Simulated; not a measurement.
# H_i (bond centre, by C) in SiC (P6_3mc), charge −1

How does the lattice of SiC (P6_3mc) respond to H_i (bond centre, by C) at charge −1, and which states lie at the filling edge? The model is a cell of 108 host atoms with 1 H put in.

Method: plane-wave PAW DFT, r2SCAN; relaxation and single points of a defect supercell at fixed charge in a uniform background.

## (1) The starting structure

The cell holds 109 atoms: 54 Si, 54 C and 1 H. Its edges and angles: a = 9.236 Å, b = 9.236 Å, c = 15.108 Å, α = 90.0°, β = 90.0°, γ = 120.0°. It derives from SiC (space group P6_3mc). Nearest the centre at fractional (0.611, 0.389, 0.521): H109 at 0.00 Å, C59 at 0.94 Å, Si89 at 0.94 Å, Si53 at 2.37 Å, Si101 at 2.37 Å, C47 at 2.37 Å, C95 at 2.37 Å, Si51 at 2.38 Å. The cell carries charge −1.

Screening for the image-charge correction: ε∞ = (7.09, 7.09, 7.35), ε0 = (10.43, 10.43, 10.95), computed on the host (DFPT, PBEsol, on the r2SCAN cell), and a cell off the functional's own equilibrium shifts the ionic part.

The cell's shortest repeat is 9.2 Å.

The run is spin-polarised, with the moment locked to 2 μB.

## (2) Relaxation, r2SCAN

Random displacements of about 0.05 Å break the site symmetry at the start, so that the relaxation can reach a distorted minimum if there is one. Forces are taken at one point at (¼, ¼, ¼). The cell holds 1 electron more than the neutral one, with a uniform background that keeps it neutral on the whole. The moment is locked at 2 μB to get this spin state; other moments, where tried, are runs of their own.

qm1_M2.relax/input.yaml reads:

```yaml
crystal:
  lattice:
    - [9.23599493, 0.0, 0.0]
    - [-4.61799746, 7.99860624, 0.0]
    - [0.0, 0.0, 15.1078644]
  atoms:
    - { symbol: Si, position: [0.11111111, 0.22222222, 0.8329854] }
    - { symbol: Si, position: [0.22222222, 0.11111111, 0.3329854] }
    - { symbol: Si, position: [0.22222222, 0.11111111, 0.66650102] }
[... 1 atom line left out ...]
    - { symbol: Si, position: [0.0, 0.0, 0.49972248] }
[... 5 atom lines left out ...]
    - { symbol: C, position: [0.22222222, 0.11111111, 0.54152848] }
[... 2 atom lines left out ...]
    - { symbol: Si, position: [0.22222222, 0.44444444, 0.3329854] }
    - { symbol: Si, position: [0.22222222, 0.44444444, 0.66650102] }
[... 1 atom line left out ...]
    - { symbol: Si, position: [0.0, 0.33333333, 0.49972248] }
[... 2 atom lines left out ...]
    - { symbol: C, position: [0.0, 0.33333333, 0.37436694] }
[... 2 atom lines left out ...]
    - { symbol: C, position: [0.22222222, 0.44444444, 0.54152848] }
[... 5 atom lines left out ...]
    - { symbol: Si, position: [0.0, 0.66666667, 0.49972248] }
[... 2 atom lines left out ...]
    - { symbol: C, position: [0.0, 0.66666667, 0.37436694] }
[... 2 atom lines left out ...]
    - { symbol: C, position: [0.22222222, 0.77777778, 0.54152848] }
[... 2 atom lines left out ...]
    - { symbol: Si, position: [0.55555556, 0.11111111, 0.3329854] }
    - { symbol: Si, position: [0.55555556, 0.11111111, 0.66650102] }
[... 1 atom line left out ...]
    - { symbol: Si, position: [0.33333333, 0.0, 0.49972248] }
[... 2 atom lines left out ...]
    - { symbol: C, position: [0.33333333, 0.0, 0.37436694] }
    - { symbol: C, position: [0.44444444, 0.22222222, 0.70799668] }
[... 1 atom line left out ...]
    - { symbol: C, position: [0.55555556, 0.11111111, 0.54152848] }
[... 2 atom lines left out ...]
    - { symbol: Si, position: [0.55555556, 0.44444444, 0.3329854] }
    - { symbol: Si, position: [0.55555556, 0.44444444, 0.66650102] }
[... 1 atom line left out ...]
    - { symbol: Si, position: [0.33333333, 0.33333333, 0.49972248] }
[... 2 atom lines left out ...]
    - { symbol: C, position: [0.33333333, 0.33333333, 0.37436694] }
    - { symbol: C, position: [0.44444444, 0.55555556, 0.70799668] }
    - { symbol: C, position: [0.55555556, 0.44444444, 0.20799668] }
    - { symbol: C, position: [0.55555556, 0.44444444, 0.54152848] }
[... 2 atom lines left out ...]
    - { symbol: Si, position: [0.55555556, 0.77777778, 0.3329854] }
    - { symbol: Si, position: [0.55555556, 0.77777778, 0.66650102] }
[... 1 atom line left out ...]
    - { symbol: Si, position: [0.33333333, 0.66666667, 0.49972248] }
[... 5 atom lines left out ...]
    - { symbol: C, position: [0.55555556, 0.77777778, 0.54152848] }
[... 5 atom lines left out ...]
    - { symbol: Si, position: [0.66666667, 0.0, 0.49972248] }
[... 2 atom lines left out ...]
    - { symbol: C, position: [0.66666667, 0.0, 0.37436694] }
    - { symbol: C, position: [0.77777778, 0.22222222, 0.70799668] }
[... 1 atom line left out ...]
    - { symbol: C, position: [0.88888889, 0.11111111, 0.54152848] }
[... 2 atom lines left out ...]
    - { symbol: Si, position: [0.88888889, 0.44444444, 0.3329854] }
    - { symbol: Si, position: [0.88888889, 0.44444444, 0.66650102] }
[... 1 atom line left out ...]
    - { symbol: Si, position: [0.66666667, 0.33333333, 0.49972248] }
[... 2 atom lines left out ...]
    - { symbol: C, position: [0.66666667, 0.33333333, 0.37436694] }
    - { symbol: C, position: [0.77777778, 0.55555556, 0.70799668] }
[... 1 atom line left out ...]
    - { symbol: C, position: [0.88888889, 0.44444444, 0.54152848] }
[... 2 atom lines left out ...]
    - { symbol: Si, position: [0.88888889, 0.77777778, 0.3329854] }
    - { symbol: Si, position: [0.88888889, 0.77777778, 0.66650102] }
[... 1 atom line left out ...]
    - { symbol: Si, position: [0.66666667, 0.66666667, 0.49972248] }
[... 2 atom lines left out ...]
    - { symbol: C, position: [0.66666667, 0.66666667, 0.37436694] }
[... 2 atom lines left out ...]
    - { symbol: C, position: [0.88888889, 0.77777778, 0.54152848] }
[... 1 atom line left out ...]
    - { symbol: H, position: [0.611111, 0.388889, 0.520626] }
  host:
    repeats: [3, 3, 1]
    atoms:
      - { symbol: Si, position: [0.33333333, 0.66666667, 0.8329854] }
      - { symbol: Si, position: [0.66666667, 0.33333333, 0.3329854] }
      # ... 10 more atoms of the perfect host
total_charge: -1
basis:
  ecutwfc: 500
  xc_grid: 2
hamiltonian:
  xc: r2scan
  pseudopotentials: { kind: paw, paw: { folder: soft_1 } }
kpoints:
  mp_grid: { grid: [1, 1, 1], shift: [0.25, 0.25, 0.25] }
magnetization:
  spin_polarized: true
  initial_magnetization: 2
  spin_locking: { lock_magnetization: hard }
scf:
  occupations: { method: fixed }
  max_iter: 80
output:
  forces: true
  charged_corrections:
    epsilon: [7.09, 7.09, 7.35]
    static_epsilon: [10.43, 10.43, 10.95]
    defect_position: [0.611111, 0.388889, 0.520626]
relax:
  f_tol: 0.02
  max_steps: 80
  random_displacement: { amplitude: 0.05, seed: 5580 }
checkpoint:
  write: "../qm1_M2.relax.run"
  compress: false
  write_wavefunctions: true
  write_every: 100000
```

Command:

```bash
$ dft run input.yaml --threads 8 --pin off --max-ram 15073MiB --backend cpu --events-out ev --progress --plain --runs-dir out
```

Numbers of over 12 decimals in the logs are rounded to 6 here.

The log of the run:

```text
[... repeated set-up lines and file paths are left out, and long positions are rounded to six places ...]
Warning: This run holds its total moment fixed (magnetization.spin_locking.lock_magnetization: hard) and mixes its density by anderson or broyden (scf.mixing.algorithm, typed or taken by auto). [...]
Engine: dft, aarch64-unknown-linux-gnu
Pseudopotentials: kind: paw
Pseudopotential: Si, paw, valence charge 4, recommended cutoff 500 eV (meta_gga), soft_1/Si.paw
Pseudopotential: C, paw, valence charge 4, recommended cutoff 500 eV (meta_gga), soft_1/C.paw
Pseudopotential: H, paw, valence charge 1, recommended cutoff 500 eV (meta_gga), soft_1/H.paw
Functional definition: r2SCAN
  parameter k0 = 0.174
  parameter k1 = 0.065
  parameter a1 = 4.9479
  exchange = r2scan_x(k0 = k0, k1 = k1, a1 = a1)
  correlation = r2scan_c
Crystal: 109 atoms, lattice volume = 1116.095 Å³
Basis set: ecut = 500 eV, 28399 PW (Γ), exchange–correlation on 144×144×240 points (8 copies of the dense FFT grid, shifted against one another)
Bands: 327, of which v1, the nominal top of the filled ones, is band 217 counted from 1 (216 counted from 0)
Symmetry: 1 space group operations
k-points: 1
Non-local potential: Si, projectors of the file, l = 0: 2, l = 1: 2, l = 2: 1
Non-local potential: C, projectors of the file, l = 0: 2, l = 1: 2, l = 2: 1
Non-local potential: H, projectors of the file, l = 0: 2, l = 1: 1
PAW form: soft (Blöchl's): semilocal exchange-correlation on the pseudo side does not see the compensation charge
PAW frozen core: Si, regenerated for the run's functional (the file was generated under x = pbe(κ = 0.804, μ = 0.219515), c = pbe(β = 0.066725))
PAW frozen core: C, regenerated for the run's functional (the file was generated under x = pbe(κ = 0.804, μ = 0.219515), c = pbe(β = 0.066725))
PAW one-centre angular grid: Si, 302 points (default); XC on 160 Gauss nodes
PAW one-centre angular grid: C, 302 points (default); XC on 219 of its mesh's 2255 points in the sphere
PAW one-centre angular grid: H, 302 points (default); XC on 160 Gauss nodes
Initial density: superposition of atomic densities (chi_scale 0.1, normalization cell)
Starting moments: Σ|m| = 2 μB on 109 of 109 sites
Initial wavefunctions: pseudopotential atomic-orbital guess
Functional: x = r2scan, c = r2scan; τ floored in thin density (d = 2e-4 eV/Å³)
SCF iter   1: F=—  HF=-48196.904631 eV  |F-HF|=—  |Δ(HF+E_count)|=         —  Δρ=7.22e-2 (↑7.11e-2 ↓7.22e-2)  dr2=2.81e2  dr2_τ=7.48e0  dr2_m=8.43e-3  M=2.000 μB ∫|m|=2.000 μB  β_m=1.20  ethr=3.10e-3  ⟨swp⟩=5.0  Hψ=2224  notcnv=0  defer=212
preconditioner: auto → Resta (q_TF=auto, 2.331 Å⁻¹)  ε∞=3.8  [insulator: Δε(μ)=0.206 eV  Ē_g=13.752 eV  n_scr=244 (ndim 8)  ℏωp=23.1 eV  f_vac=0.000  ε∞_Penn≈3.8]
spin=Collinear: Resta preconditioning applied to the charge; magnetization (m = ρ↑ − ρ↓) channel mixes plain (no charge-response kernel on spin).
SCF iter   2: F=—  HF=-48141.760001 eV  |F-HF|=—  |Δ(HF+E_count)|=    5.51e1  Δρ=4.20e-2 (↑4.19e-2 ↓4.20e-2)  dr2=9.22e1  dr2_τ=3.89e-1  dr2_m=5.78e-4  M=2.000 μB ∫|m|=2.066 μB  β_m=1.20  ethr=3.10e-3  ⟨swp⟩=3.0  Hψ=1117  notcnv=0  defer=216  κ⁻¹=1.0e0(r=1)
SCF iter   3: F=—  HF=-48124.426346 eV  |F-HF|=—  |Δ(HF+E_count)|=    1.73e1  Δρ=1.58e-2 (↑1.58e-2 ↓1.58e-2)  dr2=7.57e0  dr2_τ=3.67e-2  dr2_m=3.40e-4  M=2.000 μB ∫|m|=2.127 μB  β_m=1.20  ethr=3.10e-3  ⟨swp⟩=3.0  Hψ=1005  notcnv=0  defer=214  κ⁻¹=6.2e-2(r=2)
SCF iter   4: F=—  HF=-48125.110021 eV  |F-HF|=—  |Δ(HF+E_count)|=   6.84e-1  Δρ=1.04e-2 (↑1.04e-2 ↓1.04e-2)  dr2=2.70e0  dr2_τ=1.52e-2  dr2_m=1.13e-4  M=2.000 μB ∫|m|=2.116 μB  β_m=1.20  ethr=1.75e-3  ⟨swp⟩=2.5  Hψ=992  notcnv=0  defer=216  κ⁻¹=3.6e-3(r=3)
SCF iter   5: F=—  HF=-48125.540622 eV  |F-HF|=—  |Δ(HF+E_count)|=   4.31e-1  Δρ=1.31e-3 (↑1.31e-3 ↓1.26e-3)  dr2=5.65e-2  dr2_τ=8.36e-4  dr2_m=6.63e-4  M=2.000 μB ∫|m|=2.100 μB  β_m=1.20  ethr=6.22e-4  ⟨swp⟩=2.0  Hψ=881  notcnv=0  defer=216  κ⁻¹=4.2e-4(r=4)
SCF iter   6: F=—  HF=-48125.554259 eV  |F-HF|=—  |Δ(HF+E_count)|=   1.36e-2  Δρ=8.52e-4 (↑8.52e-4 ↓8.45e-4)  dr2=2.71e-2  dr2_τ=1.89e-4  dr2_m=4.86e-5  M=2.000 μB ∫|m|=2.098 μB  β_m=1.20  ethr=1.30e-5  ⟨swp⟩=2.0  Hψ=788  notcnv=0  defer=216  κ⁻¹=3.2e-5(r=5)
SCF iter   7: F=—  HF=-48125.557208 eV  |F-HF|=—  |Δ(HF+E_count)|=   2.95e-3  Δρ=4.50e-4 (↑4.50e-4 ↓3.87e-4)  dr2=2.38e-2  dr2_τ=6.00e-5  dr2_m=1.88e-4  M=2.000 μB ∫|m|=2.098 μB  β_m=1.20  ethr=6.23e-6  ⟨swp⟩=3.0  Hψ=885  notcnv=0  defer=216  κ⁻¹=1.2e-5(r=6)
SCF iter   8: F=—  HF=-48125.557158 eV  |F-HF|=—  |Δ(HF+E_count)|=   4.99e-5  Δρ=2.25e-4 (↑2.15e-4 ↓2.25e-4)  dr2=2.74e-3  dr2_τ=1.32e-5  dr2_m=1.46e-5  M=2.000 μB ∫|m|=2.099 μB  β_m=1.20  ethr=5.48e-6  ⟨swp⟩=3.0  Hψ=881  notcnv=0  defer=216  κ⁻¹=4.2e-6(r=7)
SCF iter   9: F=—  HF=-48125.557089 eV  |F-HF|=—  |Δ(HF+E_count)|=   6.86e-5  Δρ=1.04e-4 (↑1.04e-4 ↓9.66e-5)  dr2=1.50e-3  dr2_τ=1.97e-6  dr2_m=9.89e-6  M=2.000 μB ∫|m|=2.099 μB  β_m=1.20  ethr=6.32e-7  ⟨swp⟩=2.0  Hψ=1088  notcnv=0  defer=216  κ⁻¹=9.8e-7(r=8)
SCF iter  10: F=—  HF=-48125.557137 eV  |F-HF|=—  |Δ(HF+E_count)|=   4.74e-5  Δρ=2.99e-5 (↑2.92e-5 ↓2.99e-5)  dr2=3.22e-5  dr2_τ=3.53e-7  dr2_m=5.34e-7  M=2.000 μB ∫|m|=2.098 μB  β_m=1.20  ethr=3.47e-7  ⟨swp⟩=2.5  Hψ=877  notcnv=0  defer=216  κ⁻¹=6.2e-7(r=8)
SCF iter  11: F=—  HF=-48125.557135 eV  |F-HF|=—  |Δ(HF+E_count)|=   1.05e-6  Δρ=1.89e-5 (↑1.89e-5 ↓1.83e-5)  dr2=1.63e-5  dr2_τ=1.01e-7  dr2_m=1.12e-7  M=2.000 μB ∫|m|=2.098 μB  β_m=1.20  ethr=2.30e-9  ⟨swp⟩=4.0  Hψ=1762  notcnv=0  κ⁻¹=1.5e-6(r=8)
SCF iter  12: F=-48125.557133 eV  HF=-48125.557133 eV  |F-HF|=1.74e-7  |Δ(HF+E_count)|=   2.03e-6  Δρ=7.53e-6 (↑7.53e-6 ↓7.53e-6)  dr2=1.76e-6  dr2_τ=1.60e-8  dr2_m=2.78e-8  M=2.000 μB ∫|m|=2.098 μB  ethr=2.30e-9  ⟨swp⟩=4.0  Hψ=1749  notcnv=0
SCF 1 converged in 12 iterations: F = -48125.557133 eV  dr2 = 1.76e-6
  greatest PAW one-centre occupation: 0.688 electrons in one spin orbital (limit 2), on the C atom at site 58 (counted from 0), in its partial waves of l = 0
relax step   1: F+E_penalty+E_count = -48125.55713328 eV  Δ(F+E_penalty+E_count) = +0.000e0 eV  max|allowed force component| = 2.794e1 eV/Å  Δτ_max = 0.0000 Å  (12 SCF iters, dr2 threshold 1.00e-5 eV, accepted)
[... the SCF cycles and remarks between the steps are left out from here to the last step ...]
relax step   2: F+E_penalty+E_count = -48132.27018985 eV  Δ(F+E_penalty+E_count) = -6.713e0 eV  max|allowed force component| = 1.355e1 eV/Å  Δτ_max = 0.1308 Å  (9 SCF iters, dr2 threshold 1.00e-4 eV, accepted)
[...]
SCF iter   2: F=—  HF=-48136.712424 eV  |F-HF|=—  |Δ(HF+E_count)|=   4.07e-6  Δρ=3.90e-5 (↑3.88e-5 ↓3.90e-5)  dr2=6.18e-5  dr2_τ=1.22e-7  dr2_m=1.59e-8  M=2.000 μB ∫|m|=2.175 μB  β_m=1.20  ethr=2.96e-8  ⟨swp⟩=2.0  Hψ=694  notcnv=0  defer=216  κ⁻¹=1.0e0(r=1)
SCF iter   3: F=—  HF=-48136.711961 eV  |F-HF|=—  |Δ(HF+E_count)|=   4.64e-4  Δρ=1.96e-5 (↑1.96e-5 ↓1.96e-5)  dr2=1.51e-5  dr2_τ=4.09e-8  dr2_m=2.89e-9  M=2.000 μB ∫|m|=2.175 μB  β_m=1.20  ethr=1.42e-8  ⟨swp⟩=3.0  Hψ=847  notcnv=0  defer=211  κ⁻¹=2.1e-1(r=2)
SCF iter   4: F=—  HF=-48136.711958 eV  |F-HF|=—  |Δ(HF+E_count)|=   2.25e-6  Δρ=6.78e-6 (↑6.69e-6 ↓6.78e-6)  dr2=1.76e-6  dr2_τ=6.04e-9  dr2_m=4.30e-9  M=2.000 μB ∫|m|=2.175 μB  β_m=1.20  ethr=3.47e-9  ⟨swp⟩=3.0  Hψ=871  notcnv=0  defer=211  κ⁻¹=2.7e-2(r=3)
SCF iter   5: F=—  HF=-48136.711959 eV  |F-HF|=—  |Δ(HF+E_count)|=   1.01e-7  Δρ=3.13e-6 (↑3.12e-6 ↓3.13e-6)  dr2=3.48e-7  dr2_τ=1.35e-9  dr2_m=3.94e-10  M=2.000 μB ∫|m|=2.175 μB  β_m=1.20  ethr=4.06e-10  ⟨swp⟩=2.5  Hψ=781  notcnv=0  defer=211  κ⁻¹=1.4e-3(r=4)
SCF iter   6: F=—  HF=-48136.711959 eV  |F-HF|=—  |Δ(HF+E_count)|=   5.85e-8  Δρ=1.21e-6 (↑1.21e-6 ↓1.20e-6)  dr2=5.76e-8  dr2_τ=2.46e-10  dr2_m=9.19e-10  M=2.000 μB ∫|m|=2.175 μB  β_m=1.20  ethr=2.30e-11  ⟨swp⟩=4.0  Hψ=1741  notcnv=0  κ⁻¹=1.9e-4(r=5)
SCF iter   7: F=-48136.711959 eV  HF=-48136.711959 eV  |F-HF|=1.97e-9  |Δ(HF+E_count)|=   8.14e-9  Δρ=8.39e-7 (↑8.33e-7 ↓8.39e-7)  dr2=2.32e-8  dr2_τ=1.22e-10  dr2_m=6.37e-11  M=2.000 μB ∫|m|=2.175 μB  ethr=1.33e-11  ⟨swp⟩=3.0  Hψ=1342  notcnv=0
SCF 11 converged in 7 iterations: F = -48136.711959 eV  dr2 = 2.32e-8
relax step  11: F+E_penalty+E_count = -48136.71195861 eV  Δ(F+E_penalty+E_count) = -1.124e-4 eV  max|allowed force component| = 8.051e-3 eV/Å  Δτ_max = 0.0024 Å  (7 SCF iters, accepted)
NSCF: frozen V_eff on 1 k-points
the band table was solved once a step of the walk had ended and its energy, with any forces and stress, was formed, with the checks that follow a solve (3390 applications of the Hamiltonian). They found nothing against the state; [...]
iter 1 solved again at ethr=5.34e-12 eV; its pass at ethr=3.10e-3 eV (dr2=2.32e-8 eV) is discarded
SCF iter   1: F=—  HF=-48136.711959 eV  |F-HF|=—  |Δ(HF+E_count)|=         —  Δρ=8.39e-7 (↑8.33e-7 ↓8.39e-7)  dr2=2.32e-8  dr2_τ=1.22e-10  dr2_m=6.35e-11  M=2.000 μB ∫|m|=2.175 μB  β_m=1.20  ethr=5.34e-12  ⟨swp⟩=1.0  Hψ=1822  notcnv=0
SCF iter   2: F=-48136.711959 eV  HF=-48136.711959 eV  |F-HF|=3.59e-9  |Δ(HF+E_count)|=   2.69e-9  Δρ=6.20e-7 (↑6.16e-7 ↓6.20e-7)  dr2=1.11e-8  dr2_τ=6.22e-11  dr2_m=4.66e-12  M=2.000 μB ∫|m|=2.175 μB  ethr=5.34e-12  ⟨swp⟩=2.5  Hψ=1097  notcnv=0
SCF 12 converged in 2 iterations: F = -48136.711959 eV  dr2 = 1.11e-8
NSCF: frozen V_eff on 1 k-points
the band table was solved once a step of the walk had ended and its energy, with any forces and stress, was formed, with the checks that follow a solve (2127 applications of the Hamiltonian). They found nothing against the state; [...]
SCF converged after 2 iterations
Stability not checked: this state was not tested for a lower state beside it, because the mixer in use, unlike msr1, does not test its closes by its own steps (another_mixer; see scf.mixing.algorithm and scf.lower_state_search)
Magnetization: 2.0000 μB (218.0000 up, 216.0000 down)
Absolute magnetization: 2.1806 μB (∫|ρ↑−ρ↓|, with the PAW one-centre terms)
Spin contamination: 0.0064 ħ² per cell (⟨S²⟩ above its minimum at these occupations)
Per-site moments (μB) at R_I (Å): [(0.00173858, 0.775433), (0.00218031, 0.776554), (0.00295131, 0.776915), [... 106 left out ...]
Free energy (F): -48136.711959 eV
Harris-Foulkes:  -48136.711959 eV  (|F-HF|=3.59e-9)
Internal energy: -48136.711959 eV  (E = F + TS)
E sigma→0 (E₀):  -48136.711959 eV
Fermi energy:    12.102921 (↑ 12.161409, ↓ 9.093128) eV
--- Per-component energies (eV) ---
  E_band       = 1374.022485
  E_kinetic    = 7254.648541
  E_local      = -5156.668772  (includes V_loc(G=0)·N_el)
  E_nonlocal   = 2385.770528
  E_hartree    = 1748.347491
  E_xc         = -5502.286547
  E_vxc        = -6397.397039  (∫ρ·V_xc dr)
  E_paw        = -33476.637685  (= ΣΔE_a)
  E_vpaw       = -507.278511  (= ΣTr[D̂ρ^β])
  E_aug_tail   = 0.000705  (compensation charges beyond the density's cutoff)
  E_vtau       = 298.252098  (kinetic-family band-sum trace: ∫τ·v_τ [+ j·A + Jᵃ·Aᵃ] dr)
  E_ewald      = -15384.421042
  E_core_change = -5.465177  (= ΣΔE_core)
  E_smearing   = -0.000000  (= −TS)
  E_closure    = 0.000000  (closes the sum)
  E_deformation_potential = -18.109043  (in the stress; not in F)
  Σ components = -48136.711959   (vs F -48136.711959, Δ=0.00e0)
--- Forces (eV/Å), atoms counted from 1 ---
  atom   1  Si     0.00039295    -0.00172890    -0.00032209
  atom   2  Si     0.00022294    -0.00003147    -0.00084858
  [... 44 atoms left out ...]
  atom  47  C      0.00006900     0.00122679    -0.00053642
  [... 2 atoms left out ...]
  atom  50  Si     0.00006597     0.00028852    -0.00195023
  atom  51  Si    -0.00116911     0.00034992    -0.00132989
  [... 1 atom left out ...]
  atom  53  Si     0.00192882     0.00096773    -0.00005897
  [... 5 atoms left out ...]
  atom  59  C     -0.00357253    -0.00750872    -0.00201908
  [... 29 atoms left out ...]
  atom  89  Si    -0.00346633    -0.00416454    -0.00457180
  [... 2 atoms left out ...]
  atom  92  C     -0.00074619     0.00060015     0.00053076
  [... 2 atoms left out ...]
  atom  95  C      0.00067372     0.00128968     0.00026892
  [... 5 atoms left out ...]
  atom 101  Si    -0.00078360    -0.00063576    -0.00010933
  [... 7 atoms left out ...]
  atom 109  H      0.00667149     0.00805980     0.00194729
  max |Σ_I F_I| component: 7.37e-2 eV/Å
--- Charged-cell corrections in eV (Makov–Payne, q = -1.000 e, ε = [10.430, 10.430, 10.950]) ---
  F (periodic)     = -48136.711959  (uncorrected; the corrections below are reported, never added to it)
  E_corr1          = +0.166523  (monopole, q²α_M/2ε̄L, of the cell on which ε is isotropic)
  F Makov-Payne    = -48136.545436  (F + E_corr1; no measured alignment; for a localised charge, not one spread in a band: unchecked)
  no potential alignment in this run, which stands beside a crystal: run the host's input off dft write-host-input, and read the two finished runs by dft place-levels (neither reads a slab, a wire or a sheet, whose cell leaves a vacuum)
--- Band table (eV) ---
  k-point 0 ↑: bands = ["-6.5146", "-6.2279", "-6.0373", "-5.9931", [... 319 left out ...] "18.1331", "18.1868", "18.2131", "18.2378"]
  k-point 0 ↓: bands = ["-6.4700", "-6.1899", "-5.9921", "-5.9670", [... 319 left out ...] "18.1696", "18.2187", "18.2416", "18.2753"]
--- Relaxed structure (11 steps of the walk, 11 accepted, 0 SCFs on fresh bases) ---
  F+E_penalty+E_count = -48136.71195861 eV   max|allowed force component| = 8.051e-3 eV/Å
  atoms:
    - { symbol: Si, position: [0.112021, 0.222470, 0.833081] }
    - { symbol: Si, position: [0.221141, 0.111573, 0.332608] }
    [... 44 atoms left out ...]
    - { symbol: C, position: [0.551076, 0.104608, 0.543359] }
    [... 2 atoms left out ...]
    - { symbol: Si, position: [0.554656, 0.444479, 0.333633] }
    - { symbol: Si, position: [0.551556, 0.448690, 0.670853] }
    [... 1 atom left out ...]
    - { symbol: Si, position: [0.326764, 0.333973, 0.500058] }
    [... 5 atoms left out ...]
    - { symbol: C, position: [0.540060, 0.459457, 0.548160] }
    [... 29 atoms left out ...]
    - { symbol: Si, position: [0.704561, 0.295135, 0.485005] }
    [... 2 atoms left out ...]
    - { symbol: C, position: [0.667235, 0.331860, 0.370439] }
    [... 2 atoms left out ...]
    - { symbol: C, position: [0.894721, 0.448540, 0.543429] }
    [... 5 atoms left out ...]
    - { symbol: Si, position: [0.665762, 0.672534, 0.500044] }
    [... 7 atoms left out ...]
    - { symbol: H, position: [0.603803, 0.391737, 0.531352] }
```

Elapsed: 6.7 min, on 8 threads of Arm Neoverse V1, shared host; peak memory 5.4 GiB; 52 min of CPU time.

(Continued in part 2 of 2.)

[Logs are printed without paths, hosts, clocks, repeated set-up lines and the standing remarks that a program may print on its own settings, such as how far it seeks lower states.]

[Hosts, paths, dates, database ids (printed as entryN), source tags and the programs' standing remarks are cut or masked in the printed files.]

[A defect's name tells the site on which it was built; relaxed atoms can leave that site.]

[For some hosts the program warned that the k-mesh of the response run may be too coarse for force constants and the static dielectric constant; such warnings are not shown here.]
